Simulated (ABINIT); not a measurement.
**A GW chain in ABINIT: SnS2 (Berndtite-2T)**

Wanted: ground state, empty states, screening and self-energy for SnS2 (Berndtite-2T).

Method: PBE and many-body steps on it, plane waves, in ABINIT 10.8.3.

Report form: the programs' logs are mostly left out.

The database entry behind the starting cell differs from later determinations by our own check (c about 0.5 % short), so it need not match the best structure at ambient conditions.

## 1. Set-up

Symmetry: P-3m1, No. 164, trigonal system. The conventional cell has a = 3.639 Å, b = 3.639 Å, c = 5.868 Å, α = 90.00°, β = 90.00°, γ = 120.00°. Nearest to Sn lie 6 S at 2.56 Å. Nearest to S lie 3 Sn at 2.56 Å. Farther neighbours and most contacts between anions are not listed.

Structure file:

```cif
data_structure
_symmetry_space_group_name_H-M 'P-3m1'
_symmetry_Int_Tables_number 164
_cell_length_a 3.6390
_cell_length_b 3.6390
_cell_length_c 5.8680
_cell_angle_alpha 90.000
_cell_angle_beta 90.000
_cell_angle_gamma 120.000
_cell_volume 67.30
loop_
_atom_site_label
_atom_site_type_symbol
_atom_site_symmetry_multiplicity
_atom_site_Wyckoff_symbol
_atom_site_fract_x
_atom_site_fract_y
_atom_site_fract_z
_atom_site_occupancy
Sn1 Sn 1 a 0.00000 0.00000 0.00000 1
S1 S 2 d 0.33333 0.66667 0.25000 1
```

The cell and positions come from the Crystallography Open Database and are kept as given unless a step says otherwise.

## 2. Ground state

This step: ABINIT 10.8.3; DFT, PBE, plane waves, norm-conserving pseudopotentials.

The ground-state density comes first.

Input file run.abi:

```
acell 3*1.0 Angstrom
rprim 
  3.639000000016 -0.000000000004 0.000000000000
  -1.819500000005 3.151466444388 0.000000000000
  0.000000000000 0.000000000000 5.868000000000
ntypat 2
znucl 50 16
natom 3
typat 1 2 2
xred 
  0.000000000000 0.000000000000 0.000000000000
  0.333333333333 0.666666666667 0.250000000000
  0.666666666667 0.333333333333 0.750000000000
pp_dirpath "pseudos"
pseudos "Sn.upf, S.upf"
ecut 38
ngkpt 6 6 4
nshiftk 1
shiftk 0 0 0
kptopt 1
chksymbreak 0
nband 22
occopt 1
tolvrs 1e-10
nstep 60
prtwf 0
optforces 0
optstress 0
indata_prefix "in"
outdata_prefix "out"
tmpdata_prefix "tmp"
```

Run with:

```sh
$ OMP_NUM_THREADS=1 mpirun -n 4 abinit run.abi > log
```

The job ended after 36 s (4 MPI ranks of Intel Xeon 6975P-C (Granite Rapids), shared host; peak memory 0.39 GiB).

Numbers from this step:

```
total energy               : -6628.9266 eV
gap                        : 1.461 eV
k of the valence top       : 0, 0, 0
k of the conduction bottom : 0.5, 0, 0.25
least direct gap           : 1.946 eV
```

The gap is indirect, with the least direct gap 0.49 eV higher.

## 3. Bands along the symmetry lines

Levels along a band path, at the cheap level, show where the edges lie and whether the meshes to come will hold them.

Input file run.abi:

```
acell 3*1.0 Angstrom
rprim 
  3.639000000016 -0.000000000004 0.000000000000
  -1.819500000005 3.151466444388 0.000000000000
  0.000000000000 0.000000000000 5.868000000000
ntypat 2
znucl 50 16
natom 3
typat 1 2 2
xred 
  0.000000000000 0.000000000000 0.000000000000
  0.333333333333 0.666666666667 0.250000000000
  0.666666666667 0.333333333333 0.750000000000
pp_dirpath "pseudos"
pseudos "Sn.upf, S.upf"
ecut 38
iscf -2
irdden 1
kptopt 0
nkpt 75
kpt 
  0.00000000 0.00000000 0.00000000
  0.06250000 0.00000000 0.00000000
  0.12500000 0.00000000 0.00000000
  0.18750000 0.00000000 0.00000000
  0.25000000 0.00000000 0.00000000
  0.31250000 0.00000000 0.00000000
  0.37500000 0.00000000 0.00000000
  0.43750000 0.00000000 0.00000000
  0.50000000 0.00000000 0.00000000
  0.47916667 0.04166667 0.00000000
  0.45833333 0.08333333 0.00000000
  0.43750000 0.12500000 0.00000000
  0.41666666 0.16666666 0.00000000
  0.39583333 0.20833333 0.00000000
  0.37500000 0.25000000 0.00000000
  0.35416666 0.29166666 0.00000000
  0.33333333 0.33333333 0.00000000
  0.29166666 0.29166666 0.00000000
  0.25000000 0.25000000 0.00000000
  0.20833333 0.20833333 0.00000000
  0.16666666 0.16666666 0.00000000
  0.12500000 0.12500000 0.00000000
  0.08333333 0.08333333 0.00000000
  0.04166667 0.04166667 0.00000000
  0.00000000 0.00000000 0.00000000
  0.00000000 0.00000000 0.06250000
  0.00000000 0.00000000 0.12500000
  0.00000000 0.00000000 0.18750000
  0.00000000 0.00000000 0.25000000
  0.00000000 0.00000000 0.31250000
  0.00000000 0.00000000 0.37500000
  0.00000000 0.00000000 0.43750000
  0.00000000 0.00000000 0.50000000
  0.06250000 0.00000000 0.50000000
  0.12500000 0.00000000 0.50000000
  0.18750000 0.00000000 0.50000000
  0.25000000 0.00000000 0.50000000
  0.31250000 0.00000000 0.50000000
  0.37500000 0.00000000 0.50000000
  0.43750000 0.00000000 0.50000000
  0.50000000 0.00000000 0.50000000
  0.47916667 0.04166667 0.50000000
  0.45833333 0.08333333 0.50000000
  0.43750000 0.12500000 0.50000000
  0.41666666 0.16666666 0.50000000
  0.39583333 0.20833333 0.50000000
  0.37500000 0.25000000 0.50000000
  0.35416666 0.29166666 0.50000000
  0.33333333 0.33333333 0.50000000
  0.29166666 0.29166666 0.50000000
  0.25000000 0.25000000 0.50000000
  0.20833333 0.20833333 0.50000000
  0.16666666 0.16666666 0.50000000
  0.12500000 0.12500000 0.50000000
  0.08333333 0.08333333 0.50000000
  0.04166667 0.04166667 0.50000000
  0.00000000 0.00000000 0.50000000
  0.50000000 0.00000000 0.50000000
  0.50000000 0.00000000 0.43750000
  0.50000000 0.00000000 0.37500000
  0.50000000 0.00000000 0.31250000
  0.50000000 0.00000000 0.25000000
  0.50000000 0.00000000 0.18750000
  0.50000000 0.00000000 0.12500000
  0.50000000 0.00000000 0.06250000
  0.50000000 0.00000000 0.00000000
  0.33333333 0.33333333 0.50000000
  0.33333333 0.33333333 0.43750000
  0.33333333 0.33333333 0.37500000
  0.33333333 0.33333333 0.31250000
  0.33333333 0.33333333 0.25000000
  0.33333333 0.33333333 0.18750000
  0.33333333 0.33333333 0.12500000
  0.33333333 0.33333333 0.06250000
  0.33333333 0.33333333 0.00000000
istwfk *1
nband 24
nbdbuf 2
tolwfr 1e-08
nstep 40
prtwf 0
prtvol 0
indata_prefix "in"
outdata_prefix "out"
tmpdata_prefix "tmp"
```

It took 45 s on 4 MPI ranks; peak memory 0.44 GiB.

Numbers from this step:

- gap: 1.418 eV
- k of the valence top: 0.0417, 0.0417, 0
- k of the conduction bottom: 0.5, 0, 0.3125
- least direct gap: 1.946 eV

The gap is 1.418 eV, −0.043 eV from the run before at this level.

The electronic bands at the labelled points (eV, zero at the top of the highest filled band):

```
    point  band 14  band 15  band 16  band 17  band 18  band 19  band 20  band 21
        Γ    -0.67    -0.39    -0.39    -0.01     1.96     3.65     5.43     5.43
  halfway    -2.21    -1.90    -0.20    -0.17     2.61     4.70     6.16     6.31
        M    -2.78    -2.59    -1.06    -0.32     1.71     4.47     5.91     6.11
  halfway    -3.22    -2.74    -1.21    -1.11     2.10     5.81     6.07     6.77
        K    -3.61    -3.26    -1.44    -1.44     2.03     6.98     6.98     7.74
  halfway    -3.33    -1.31    -1.19    -0.17     2.78     5.72     5.78     6.45
        Γ    -0.67    -0.39    -0.39    -0.01     1.96     3.65     5.43     5.43
  halfway    -0.72    -0.72    -0.32    -0.32     2.65     3.69     5.29     5.29
        A    -0.75    -0.75    -0.25    -0.25     3.12     3.73     5.16     5.16
  halfway    -1.75    -1.64    -1.34    -0.42     2.35     5.14     6.28     6.41
        L    -2.43    -1.84    -0.76    -0.67     1.49     4.69     5.53     6.35
  halfway    -3.48    -2.62    -0.59    -0.41     2.37     5.20     5.92     6.28
        H    -4.13    -3.64    -0.37    -0.37     3.07     5.36     5.36     7.09
  halfway    -2.65    -1.77    -0.88    -0.78     2.77     5.35     6.35     6.43
        A    -0.75    -0.75    -0.25    -0.25     3.12     3.73     5.16     5.16
jump to L    -2.43    -1.84    -0.76    -0.67     1.49     4.69     5.53     6.35
  halfway    -2.52    -2.39    -0.74    -0.49     1.45     4.56     6.23     6.50
        M    -2.78    -2.59    -1.06    -0.32     1.71     4.47     5.91     6.11
jump to H    -4.13    -3.64    -0.37    -0.37     3.07     5.36     5.36     7.09
  halfway    -3.90    -3.45    -0.89    -0.89     2.52     6.10     6.10     7.43
        K    -3.61    -3.26    -1.44    -1.44     2.03     6.98     6.98     7.74
```

## 4. Empty states on the mesh, 3×3×2 mesh, 211 bands

The sums over transitions need many empty states on a uniform mesh; this step solves for them.

Input file run.abi:

```
acell 3*1.0 Angstrom
rprim 
  3.639000000016 -0.000000000004 0.000000000000
  -1.819500000005 3.151466444388 0.000000000000
  0.000000000000 0.000000000000 5.868000000000
ntypat 2
znucl 50 16
natom 3
typat 1 2 2
xred 
  0.000000000000 0.000000000000 0.000000000000
  0.333333333333 0.666666666667 0.250000000000
  0.666666666667 0.333333333333 0.750000000000
pp_dirpath "pseudos"
pseudos "Sn.upf, S.upf"
ecut 38
ngkpt 3 3 2
nshiftk 1
shiftk 0 0 0
kptopt 1
chksymbreak 0
iscf -2
irdden 1
istwfk *1
nband 211
nbdbuf 18
tolwfr 1e-09
nstep 60
prtvol 0
indata_prefix "in"
outdata_prefix "out"
tmpdata_prefix "tmp"
```

Wall time 2.6 min (4 MPI ranks); peak memory 0.44 GiB.

Numbers from this step:

```
gap                                                           : 1.903 eV
k of the valence top                                          : 0, 0, 0
k of the conduction bottom                                    : 0.3333, 0, 0.5
least direct gap                                              : 1.967 eV
k points computed                                             : 6
lowest point of the top converged band, above the valence top : 99.2201 eV
```

On this mesh the gap is 1.903 eV. The earlier step found 1.461 eV, so this mesh misses an edge.

## 5. Screening, 3×3×2 mesh, 193 bands, screening to 163.3 eV

The RPA dielectric matrix is built and inverted for each q.

This step: RPA screening on PBE, plane waves, norm-conserving pseudopotentials.

Edit run.abi of step 4 so:

```diff
@@ -21,10 +21,11 @@
 chksymbreak 0
-iscf -2
-irdden 1
 istwfk *1
-nband 211
-nbdbuf 18
-tolwfr 1e-09
-nstep 60
-prtvol 0
+occopt 1
+irdwfk 1
+optdriver 3
+nband 193
+ecuteps 6
+inclvkb 2
+awtr 1
+symchi 1
 indata_prefix "in"
```

It took 68 s on 4 MPI ranks; peak memory 1.1 GiB; 4.5 min of CPU time.

This step gave:

- ε∞ with local fields, on this mesh, along the program's q direction: 11.04
- the same without local fields: 12.84
- plasma frequency: 26.39 eV
- plane waves in the screening matrix: 313

Local fields lower ε∞ by 14 %. On a Γ-centred mesh this coarse the value itself is usually too large, while a short band sum pulls it down.

## 6. Self-energy, 3×3×2 mesh, 193 bands, screening to 163.3 eV

The self-energy is evaluated for the states that the input lists, and the levels follow from it, in one-shot runs by the linearised quasiparticle equation.

This step: G0W0 on PBE, plane waves, norm-conserving pseudopotentials.

Edit run.abi of step 5 so:

```diff
@@ -24,8 +24,17 @@
 irdwfk 1
-optdriver 3
+optdriver 4
 nband 193
+gwcalctyp 0
+ecutsigx 38
+symsigma 1
+nkptgw 2
+kptgw 
+  0.0000000000 0.0000000000 0.0000000000
+  0.3333333333 0.0000000000 0.5000000000
+bdgw 
+  15 19
+  16 19
 ecuteps 6
-inclvkb 2
-awtr 1
-symchi 1
+irdscr 1
+ppmodel 1
 indata_prefix "in"
```

Elapsed: 25 s, on 4 MPI ranks; peak memory 1 GiB.

Numbers from this step:

* G0W0 gap on the points computed: 2.817 eV
* starting gap on the mesh: 1.903 eV
* k of the valence top: 0, 0, 0
* k of the conduction bottom: 0.3333, 0, 0.5
* Z at the valence top: 0.772
* Z at the conduction bottom: 0.795
* least direct G0W0 gap on the computed points: 2.907 eV

The gap on the mesh goes from 1.90 eV to 2.82 eV, a correction of +0.91 eV. The start differs from the 1.46 eV found before because the two sample other k points.

Limits: finite bands, cutoff and mesh; no spin-orbit coupling; coarse k mesh. v1 is the top filled band, c1 the lowest empty one. The levels before and after the correction (eV, zero at the valence-band top of each column):

```
           conduction bottom  valence top
Kohn-Sham               1.90         0.00
     G0W0               2.82         0.00
```

```
                      level  energy (eV)
Kohn-Sham           Γ v3-v2       -0.386
Kohn-Sham              Γ v1        0.000
Kohn-Sham              Γ c1        1.967
Kohn-Sham              Γ c2        3.654
Kohn-Sham  (0.333 0 0.5) v2       -1.070
Kohn-Sham  (0.333 0 0.5) v1       -0.541
Kohn-Sham  (0.333 0 0.5) c1        1.903
Kohn-Sham  (0.333 0 0.5) c2        4.980
     G0W0           Γ v3-v2       -0.352
     G0W0              Γ v1        0.000
     G0W0              Γ c1        2.907
     G0W0              Γ c2        4.523
     G0W0  (0.333 0 0.5) v2       -1.126
     G0W0  (0.333 0 0.5) v1       -0.531
     G0W0  (0.333 0 0.5) c1        2.817
     G0W0  (0.333 0 0.5) c2        5.831
```

## 7. Where the time went

Times are wall times on 4 MPI ranks of Intel Xeon 6975P-C (Granite Rapids), shared host, good to a factor of about two.

```
                          step     time  share  memory (GiB)
                  ground state     36 s   11 %          0.39
bands along the symmetry lines     45 s   14 %          0.44
      empty states on the mesh  2.6 min   47 %          0.44
                     screening     68 s   21 %           1.1
                   self-energy     25 s    8 %           1.0
```

## 8. Summary of results

```yaml
pbe_gap: 1.42 eV, indirect
g0w0_gap_on_the_mesh: 2.82 eV
g0w0_gap_over_the_zone_rigid_shift: 2.33 eV
gw_settings: 3×3×2 mesh, 193 bands, screening to 163.3 eV, Godby-Needs plasmon pole
known_limits: not at the basis limit; no spin-orbit coupling; coarse k mesh
```

**Reading.** G0W0 moves the gap on the mesh from 1.90 eV to 2.82 eV (+0.91 eV), with Z of 0.77 and 0.80 at the edges. The mesh misses the band edges by 0.49 eV in all; a rigid shift gives 2.33 eV for the zone. Local fields lower the RPA ε∞ on this mesh from 12.84 to 11.04; a Γ-centred mesh this coarse tends to raise both, most where the direct gap is narrow, while a short band sum lowers them. Only 2 of the mesh's irreducible points were corrected, so a valley elsewhere could overtake. The dearest step here is «empty states on the mesh». Bands and cutoff are finite, so the gap is not at the basis limit. The miss can reach some tenths of an eV and take either sign; the mesh is an error of its own. In the G0W0 run levels were corrected at 2 k points alone, so a gap called «on the mesh» is the least over those, and an edge elsewhere would be missed. A denser mesh or path gives a starting gap of 1.42 eV: the GW mesh misses a band edge, so its gaps are not the fundamental one. The 3×3×2 mesh is coarse for this cell, which bears on the long-range parts of exchange and screening. The many-body steps are scalar-relativistic: spin-orbit coupling is not in them.

[Paths, hosts, dates, memory and timing lines, banners, echoed tables and standing remarks are left out of the program output.]

[Logs are printed without paths, hosts, clocks, repeated set-up lines and the standing remarks that a program may print on its own settings, such as how far it seeks lower states.]

[Runs of the session that timed out or met a known fault of the program may be left out.]

[Hosts, paths, dates, database ids (printed as entryN), source tags and the programs' standing remarks are cut or masked in the printed files.]

[G0W0 gaps are taken among the corrected bands and points alone; a level outside them can change the order at an edge.]

[Where the unnamed code stands beside ABINIT at settings called matched, ABINIT's density can come from a denser mesh and the files from another edition; pairs whose starting gaps differed by over 0.03 eV were left out, so agreement reads better than it is.]
